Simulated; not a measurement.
# Te2W (model structure) sheet: optical absorption, part 2 of 3

Wanted: the polarisability per area and the absorbance of a Te2W (model structure) sheet. The structure is a model built here, which may or may not match a known phase.

DFT, PBE, plane-wave PAW, default files, scalar-relativistic, independent-particle optical response without local fields.

So far: The starting structure; Relaxation.

### 3. Ground state and bands

The self-consistent density comes first; it also tells whether there is a gap, which decides the occupations and the need for a Drude term.

This step: DFT, PBE, plane-wave PAW, default files, scalar-relativistic, ground state.

The cell differs from the one that the last finished run ended in (c 31.079 → 18.630 Å).

input.yaml reads:

```yaml
crystal:
  lattice:
    - [3.5584109922, 0.0, 0.0]
    - [5.3376164883, 3.0816743163, 0.0]
    - [0.0, 0.0, 18.63]
  atoms:
    - { symbol: W, position: [0.0, 0.3333333333, 0.4999999981] }
    - { symbol: Te, position: [0.0, 0.0, 0.5973360743] }
    - { symbol: Te, position: [0.0, 0.0, 0.4026639257] }
kpoints:
  mp_grid: { grid: [15, 15, 1] }
  band_path:
    path:
      - [0.0, 0.0, 0.0]
      - [0.0, -0.5, 0.0]
      - [0.33333333, 0.0, 0.0]
      - [0.0, 0.0, 0.0]
    npoints: 20
scf:
  occupations: { method: fermi_dirac, width: 0.05 }
  n_extra_bands: 7
hamiltonian:
  xc: pbe
  pseudopotentials: { kind: paw }
output:
  forces: true
  stress: true
  populations: true
  write_bands: true
  write_density: true
  write_potential: true
  elf: true
  volumetric_format: npy
```

Started as:

```
> dft run input.yaml --threads 4 --pin off --max-ram 8192MiB --backend cpu --events-out ev --progress --plain --runs-dir out
```

Numbers of over 12 decimals in the logs are rounded to 6 here.

The log of the run:

```text
[...]
Crystal: 3 atoms, lattice volume = 204.294 Å³
Basis set: ecut = 420 eV, 3957 PW (Γ), exchange–correlation on 48×90×250 points (8 copies of the dense FFT grid, shifted against one another)
Bands: 30, of which v1, the nominal top of the filled ones, is band 23 counted from 1 (22 counted from 0)
Symmetry: 12 space group operations
[...]
k-points: 27 of 225 (time reversal used)
[...]
SCF iter   1: F=—  HF=-24344.926023 eV  |F-HF|=—  |Δ(HF+E_count)|=         —  Δρ=2.72e-3  dr2=6.94e-3  ethr=1.77e-3  ⟨swp⟩=10.0  Hψ=4308  notcnv=0
[...]
SCF iter   7: F=-24344.933743 eV  HF=-24344.933743 eV  |F-HF|=2.38e-8  |Δ(HF+E_count)|=   7.19e-7  Δρ=4.19e-6  dr2=8.75e-8  ethr=2.17e-10  ⟨swp⟩=17.0  Hψ=6706  notcnv=0
SCF 1 converged in 7 iterations: F = -24344.933743 eV  dr2 = 8.75e-8
[...]
NSCF: frozen V_eff on 61 k-points
WARN: The output density's exchange-correlation potential varies sharply where the density is thin. Do not read a vacuum level from v_tot or v_xc, or from such a field of the output density. On a cell that repeats whose density bears no net charge and no dipole along the vacuum's axis use v_es (v_loc + v_h of the components); under efield.dipole_correction with no amplitude use v_es + v_field, which holds any externa [...]
SCF converged after 7 iterations
Free energy (F): -24344.933743 eV
[...]
Internal energy: -24344.933742 eV  (E = F + TS)
E sigma→0 (E₀):  -24344.933743 eV
Entropy (-TS):   -0.000001 eV (-0.000 meV/atom)
Fermi energy:    2.290183 eV
[...]
--- Forces (eV/Å), atoms counted from 1 ---
  atom   1  W      0.00000000     0.00000000     0.00000000
  atom   2  Te    -0.00000000    -0.00000000     0.00492028
  atom   3  Te    -0.00000000    -0.00000000    -0.00492028
  max |Σ_I F_I| component: 2.31e-17 eV/Å
--- Stress (GPa, compression-positive) ---
        0.001511      -0.000000      -0.000000
       -0.000000       0.001511       0.000000
       -0.000000       0.000000       0.013800
  P = ⅓ Tr σ = 0.0056 GPa (0.056 kbar)
--- Band table (eV; the first three rows and the last of 27) ---
  k-point 0: bands = [... 19 lower, -0.0630, 0.8419, 0.8419, 1.2454, 4.7862, 4.7862, 5.0517, 5.0517, ... 3 higher]
  k-point 1: bands = [... 19 lower, -0.0107, 0.7474, 0.8550, 1.2398, 4.5459, 4.6443, 4.8638, 4.9223, ... 3 higher]
  k-point 2: bands = [... 19 lower, 0.1399, 0.5033, 0.7948, 1.1949, 3.9945, 4.1533, 4.6020, 5.0534, ... 3 higher]
  k-point 26: bands = [... 19 lower, -1.4403, -1.4223, -0.1334, 1.7550, 2.8157, 3.8322, 4.5694, 5.9781, ... 3 higher]
--- Löwdin populations: 3 sites ---
  site symbol       q [e]
     0      W     13.8716
     1     Te     15.9444
     2     Te     15.9444
  spilling = 0.005207 (of n_electrons = 46.000000)
```

It took 5.1 s on 4 threads of Intel Xeon Platinum 8488C (Sapphire Rapids), shared host; peak memory 0.71 GiB.

This step gave:

| Quantity | Value |
| --- | --- |
| free energy | -24344.9337 eV |
| Fermi energy | 2.290 eV |
| gap by band count | 1.061 eV |
| electrons | 46 |
| symmetry operations | 12 |
| gap on the path | 1.061 eV |
| least direct gap on the path | 1.061 eV |

There is a gap, 1.06 eV on the path, so no carriers' term is needed.

Electronic bands along the path, in eV, zero at the Fermi level; v1 is the highest filled band, c1 the lowest empty one:

```
  point     v4     v3     v2     v1    c1    c2    c3    c4
      Γ  -2.35  -1.45  -1.45  -1.04  2.50  2.50  2.76  2.76
halfway  -2.34  -1.94  -1.72  -1.42  1.05  1.66  1.85  3.12
      M  -2.98  -2.34  -1.50  -1.08  1.18  1.50  2.37  2.87
halfway  -3.41  -2.99  -2.33  -0.85  1.02  1.73  2.09  3.03
      K  -3.73  -3.71  -2.42  -0.54  0.53  1.54  2.28  3.69
halfway  -3.18  -2.25  -1.61  -1.17  0.82  1.41  1.61  3.14
      Γ  -2.35  -1.45  -1.45  -1.04  2.50  2.50  2.76  2.76
```

ELF in the cb plane at fractional x = 1.000, with atoms of W and Te within 0.2 Å of it. It is the smooth field of the valence electrons, not physical close to the nuclei.

Values, 8 rows by 16 columns, each cell a mean:
```
0.00 0.00 0.00 0.02 0.41 0.74 0.24 0.41 0.38 0.24 0.67 0.53 0.05 0.00 0.00 0.00
0.00 0.00 0.00 0.00 0.09 0.43 0.44 0.40 0.40 0.43 0.46 0.14 0.01 0.00 0.00 0.00
0.00 0.00 0.00 0.00 0.01 0.04 0.08 0.21 0.26 0.09 0.04 0.01 0.00 0.00 0.00 0.00
0.00 0.00 0.00 0.00 0.01 0.05 0.16 0.19 0.21 0.17 0.06 0.01 0.00 0.00 0.00 0.00
0.00 0.00 0.00 0.00 0.00 0.04 0.21 0.40 0.45 0.23 0.06 0.01 0.00 0.00 0.00 0.00
0.00 0.00 0.00 0.00 0.01 0.06 0.26 0.46 0.46 0.28 0.08 0.01 0.00 0.00 0.00 0.00
0.00 0.00 0.00 0.01 0.16 0.56 0.54 0.44 0.40 0.54 0.58 0.22 0.01 0.00 0.00 0.00
0.00 0.00 0.00 0.03 0.47 0.73 0.14 0.37 0.35 0.15 0.64 0.58 0.06 0.00 0.00 0.00
```
Atoms in or near the plane, at fractional coordinates: W at (0.50, 0.33), Te at (0.60, 0.00), Te at (0.40, 0.00).

Electrostatic potential energy in the cb plane at fractional x = 1.000, with atoms of W and Te within 0.2 Å of it. With pseudopotentials it is smooth inside the atoms' cores, unlike the true potential.

Values in eV, 8 rows by 16 columns, each cell a mean:
```
  6   6   6   6   6  -3  -3  -5  -2  -4  -5   6   6   6   6   6
  6   6   6   6   6   4  -3   3   4  -3   3   6   6   6   6   6
  6   6   6   6   6   6   5   5   6   5   5   6   6   6   6   6
  6   6   6   6   6   5   4   1   0   4   5   6   6   6   6   6
  6   6   6   6   6   6   4 -13 -16   3   5   6   6   6   6   6
  6   6   6   6   6   6   4 -15 -18   2   5   6   6   6   6   6
  6   6   6   6   6   3  -8  -7  -8  -8   1   6   6   6   6   6
  6   6   6   6   6  -4   3  -6  -4   1  -5   6   6   6   6   6
```
Atoms in or near the plane, at fractional coordinates: W at (0.50, 0.33), Te at (0.60, 0.00), Te at (0.40, 0.00).

### 4. Spectrum

With the density converged, the vertical transitions are summed over the zone.

This step: DFT, PBE, plane-wave PAW, default files, scalar-relativistic, independent-particle optical response without local fields.

input.yaml, the sections that differ from step 3:

```yaml
kpoints:
  mp_grid: { grid: [15, 15, 1] }
scf:
  occupations: { method: fixed }
output:
  optics:
    e_range: [0, 10]
    de: 0.05
    sigma: 0.1
    nscf_kmesh: { grid: [27, 27, 1] }
    bands: { spectra_wanted_up_to: 10 }
# crystal, hamiltonian: as in step 3
```

The log of the run:

```text
[...]
Crystal: 3 atoms, lattice volume = 204.294 Å³
Basis set: ecut = 420 eV, 3957 PW (Γ)
Bands: 28, of which v1, the nominal top of the filled ones, is band 23 counted from 1 (22 counted from 0)
Symmetry: 12 space group operations
[...]
k-points: 27 of 225 (time reversal used)
[...]
SCF iter   1: F=—  HF=-24344.926222 eV  |F-HF|=—  |Δ(HF+E_count)|=         —  Δρ=2.71e-3  dr2=7.03e-3  ethr=1.77e-3  ⟨swp⟩=6.1  Hψ=3003  notcnv=0  defer=76
[...]
SCF iter  10: F=-24344.933827 eV  HF=-24344.933827 eV  |F-HF|=3.64e-12  |Δ(HF+E_count)|=  4.73e-11  Δρ=3.22e-8  dr2=1.72e-12  ethr=1.00e-12  ⟨swp⟩=11.9  Hψ=3417  notcnv=0
SCF 1 converged in 10 iterations: F = -24344.933827 eV  dr2 = 1.72e-12
[...]
output.optics: what the bands over the 50 summed would add to eps1, eps2 and the energy-loss function is held between a lower and an upper bound (9 Lanczos steps). eps1, eps2 and their loss function (loss_summed_bands) are given on every row as the summed bands alone make them. Along an axis, on a row where the two bounds hold the loss function to about 1 % of the greater of itself and 0.5 % of |1/eps|, its cell (loss_completed) is given, with the completed eps1 and eps2 that it is formed of (a cell that is left empty reads nan in the table and null in the record). The two bounds hold it so along every axis on all 201 rows up to 10.000 eV. [rest of the remark cut]
SCF converged after 10 iterations
Free energy (F): -24344.933827 eV
[...]
Internal energy: -24344.933827 eV  (E = F + TS)
E sigma→0 (E₀):  -24344.933827 eV
Fermi energy:    1.755460 eV
[...]
--- Band table (eV; the first three rows and the last of 27) ---
  k-point 0: bands = [... 19 lower, -0.0625, 0.8423, 0.8423, 1.2458, 4.7866, 4.7866, 5.0521, 5.0521, ... 1 higher]
  k-point 1: bands = [... 19 lower, -0.0102, 0.7479, 0.8554, 1.2402, 4.5463, 4.6447, 4.8642, 4.9227, ... 1 higher]
  k-point 2: bands = [... 19 lower, 0.1403, 0.5037, 0.7952, 1.1953, 3.9949, 4.1537, 4.6024, 5.0538, ... 1 higher]
  k-point 26: bands = [... 19 lower, -1.4399, -1.4220, -0.1330, 1.7555, 2.8161, 3.8326, 4.5698, 5.9785, ... 1 higher]
```

Run time: 34 s. Hardware: 4 threads; peak memory 1.7 GiB; 2.2 min of CPU time.

This step gave:

| Property | Result |
| --- | --- |
| static polarisability along x | 10.24 Å |
| onset (0.5 % absorbance, or the direct gap if higher) | 1.061 eV |
| strongest absorbance peak | 3.698 eV |
| peak absorbance | 24.04 % |
| least direct gap on the mesh | 1.061 eV |
| bands summed | 50 |
| spectra valid up to | 13.32 eV |
| program's estimate of the k-sum error in Im epsilon | 0.77 % |
| electrons in the f-sum | 23.91 |

Table of absorbance of the free sheet, E ∥ x or y by photon energy; read off at these points:

```
photon energy (eV)  absorbance of the free sheet, E ∥ x or y (%)
             0.750                                             0
             1.000                                         0.762
             1.250                                          3.82
             1.500                                          3.68
             1.750                                          5.28
             2.000                                          16.6
             2.250                                          13.7
             2.500                                          12.1
             2.750                                          8.07
             3.000                                          17.0
             3.250                                          21.9
             3.500                                          22.1
             3.700                                          24.0
             3.750                                          23.5
             4.000                                          22.4
             4.250                                          16.9
             4.500                                          14.5
             4.750                                          16.9
             5.000                                          14.9
             5.250                                          21.2
             5.350                                          23.6
             5.500                                          19.7
             5.750                                          11.3
             6.000                                          7.12
             6.250                                          7.44
             6.500                                          8.86
             6.750                                          10.8
             7.000                                          9.52
             7.250                                          8.29
             7.500                                          8.76
             7.750                                          9.86
             8.000                                          12.3
             8.250                                          16.5
             8.500                                          17.1
             8.550                                          17.9
             8.750                                          15.0
             9.000                                          16.4
             9.250                                          14.1
             9.500                                          12.2
             9.750                                          11.8
            10.000                                          9.97
```

The Im polarisability per area, E ∥ x or y has structure finer than the step of the table below, so its rows give means over 0.25 eV, whole bins alone (the curve runs from 0 to 10 eV). Peaks (eV: height): 2.000: 15.8, 3.150: 14.5, 5.350: 9.30, 8.550: 4.05.

Table of Im polarisability per area, E ∥ x or y by photon energy; means over each step:

```
photon energy (eV)  Im polarisability per area, E ∥ x or y (Å)
              0.50                                           0
              0.75                                     0.00503
              1.00                                        1.74
              1.25                                        4.85
              1.50                                        4.06
              1.75                                        6.28
              2.00                                        14.6
              2.25                                        11.5
              2.50                                        8.28
              2.75                                        5.20
              3.00                                        10.8
              3.25                                        13.9
              3.50                                        13.1
              3.75                                        12.8
              4.00                                        10.9
              4.25                                        7.74
              4.50                                        6.12
              4.75                                        6.36
              5.00                                        5.63
              5.25                                        7.86
              5.50                                        7.13
              5.75                                        3.79
              6.00                                        2.18
              6.25                                        1.94
              6.50                                        2.35
              6.75                                        2.80
              7.00                                        2.42
              7.25                                        2.03
              7.50                                        2.02
              7.75                                        2.31
              8.00                                        2.94
              8.25                                        3.61
              8.50                                        3.75
              8.75                                        3.36
              9.00                                        3.40
              9.25                                        2.88
              9.50                                        2.39
              9.75                                        2.17
```

The Re polarisability per area, E ∥ x or y by photon energy:

photon energy (eV), Re polarisability per area, E ∥ x or y (Å) and a bar from the least value:
```
     0.00       10.2 #####################
     0.25       10.4 #####################
     0.50       10.8 ######################
     0.75       11.7 #######################
     1.00       14.8 ############################
     1.25       12.1 ########################
     1.50       12.1 ########################
     1.75       16.5 ##############################
     2.00       11.0 ######################
     2.25        4.9 ##############
     2.50        2.1 ##########
     2.75        7.5 #################
     3.00       11.9 ########################
     3.25        4.8 ##############
     3.50        2.7 ###########
     3.75       -1.0 #####
     4.00       -2.7 ###
     4.25       -3.1 ##
     4.50       -2.4 ###
     4.75       -1.4 #####
     5.00       -1.2 #####
     5.25        0.1 #######
     5.50       -4.8 
     5.75       -4.7 
     6.00       -3.8 #
     6.25       -1.9 ####
     6.50       -1.1 #####
     6.75       -1.2 #####
     7.00       -1.5 #####
     7.25       -1.1 #####
     7.50       -0.7 ######
     7.75        0.1 #######
     8.00       -0.2 ######
     8.25       -0.6 ######
     8.50       -0.6 ######
     8.75       -1.6 ####
     9.00       -1.6 ####
     9.25       -2.3 ###
     9.50       -2.1 ####
     9.75       -2.4 ###
    10.00       -2.2 ####
```

[end of part 2 of 3]

[Logs are printed without paths, hosts, clocks, repeated set-up lines and the standing remarks that a program may print on its own settings, such as how far it seeks lower states.]

[Hosts, paths, dates, database ids (printed as entryN), source tags and the programs' standing remarks are cut or masked in the printed files.]
